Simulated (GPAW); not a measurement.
Computed results, one entry a study.

```cif
data_mgo
_symmetry_space_group_name_H-M 'Fm-3m'
_symmetry_Int_Tables_number 225
_cell_length_a 4.2170
_cell_length_b 4.2170
_cell_length_c 4.2170
_cell_angle_alpha 90.000
_cell_angle_beta 90.000
_cell_angle_gamma 90.000
_cell_volume 74.99
loop_
_atom_site_label
_atom_site_type_symbol
_atom_site_symmetry_multiplicity
_atom_site_Wyckoff_symbol
_atom_site_fract_x
_atom_site_fract_y
_atom_site_fract_z
_atom_site_occupancy
Mg1 Mg 4 a 0.00000 0.00000 0.00000 1
O1 O 4 b 0.50000 0.00000 0.00000 1
_calc_subject 'Dielectric function and optical constants of MgO (Periclase)'
_calc_method 'DFT, LDA, plane-wave PAW (GPAW data sets), scalar-relativistic, RPA, optical limit'
_calc_program 'GPAW 26.7.0'
_calc_settings 'response mesh 14×14×14, line width 0.15 eV, local field cutoff 50 eV, cutoff 500 eV, RPA kernel'
_calc_cost '1 run, 4 s in all on 1 thread of Arm Neoverse V2, shared host (the runs of this entry)'
_calc_notes 'The database entry behind the starting cell differs from later determinations by our own check (about 0.1 % long). In this version of GPAW the matrix elements of the optical limit are incomplete, which can lower ε − 1 by up to a tenth where first-row anions or d states rule, and shift it by more in d metals. Excitons and phonon-assisted transitions are missing; LDA gaps are as a rule too small, which pulls the onset down and ε∞ up. Distinct maxima of Im ε, read by a parabola through the highest points, lie at 8.79 eV (3.6), 9.23 eV (3.2), 10.02 eV (3.3) and 10.89 eV (4.9).'
_calc_electronic_dielectric_constant_eps_infinity_mean_over_x_y_and_z_by_symmetry_where_fewer_were_run_rpa '3.11'
_calc_main_peak_of_im_epsilon_first_axis '10.9 eV'
```

```cif
data_mgo
_symmetry_space_group_name_H-M 'Fm-3m'
_symmetry_Int_Tables_number 225
_cell_length_a 4.2170
_cell_length_b 4.2170
_cell_length_c 4.2170
_cell_angle_alpha 90.000
_cell_angle_beta 90.000
_cell_angle_gamma 90.000
_cell_volume 74.99
loop_
_atom_site_label
_atom_site_type_symbol
_atom_site_symmetry_multiplicity
_atom_site_Wyckoff_symbol
_atom_site_fract_x
_atom_site_fract_y
_atom_site_fract_z
_atom_site_occupancy
Mg1 Mg 4 a 0.00000 0.00000 0.00000 1
O1 O 4 b 0.50000 0.00000 0.00000 1
_calc_subject 'Optical response of MgO (Periclase)'
_calc_method 'DFT, LDA, plane-wave PAW (GPAW data sets), scalar-relativistic, RPA, optical limit (and 1 further level or step)'
_calc_program 'GPAW 26.7.0'
_calc_settings_of_one_run 'response mesh 14×14×14, line width 0.15 eV, local field cutoff 50 eV, cutoff 500 eV, RPA kernel'
_calc_cost '2 runs, 25 s in all on 1 thread of Arm Neoverse V2, shared host (the runs of this entry)'
_calc_notes 'The database entry behind the starting cell differs from later determinations by our own check (about 0.1 % long). In this version of GPAW the matrix elements of the optical limit are incomplete, which can lower ε − 1 by up to a tenth where first-row anions or d states rule, and shift it by more in d metals. Excitons and phonon-assisted transitions are missing; LDA gaps are as a rule too small, which pulls the onset down and ε∞ up. Distinct maxima of Im ε, read by a parabola through the highest points, lie at 8.79 eV (3.6), 9.23 eV (3.2), 10.02 eV (3.3) and 10.89 eV (4.9).'
_calc_electronic_dielectric_constant_eps_infinity_mean_over_x_y_and_z_by_symmetry_where_fewer_were_run_rpa '3.12'
_calc_main_peak_of_im_epsilon_first_axis '10.9 eV'
```

[Machine, clock and banner lines and Python warnings are left out of the logs.]

[Logs are printed without paths, hosts, clocks, repeated set-up lines and the standing remarks that a program may print on its own settings, such as how far it seeks lower states.]

[Hosts, paths, dates, database ids (printed as entryN), source tags and the programs' standing remarks are cut or masked in the printed files.]
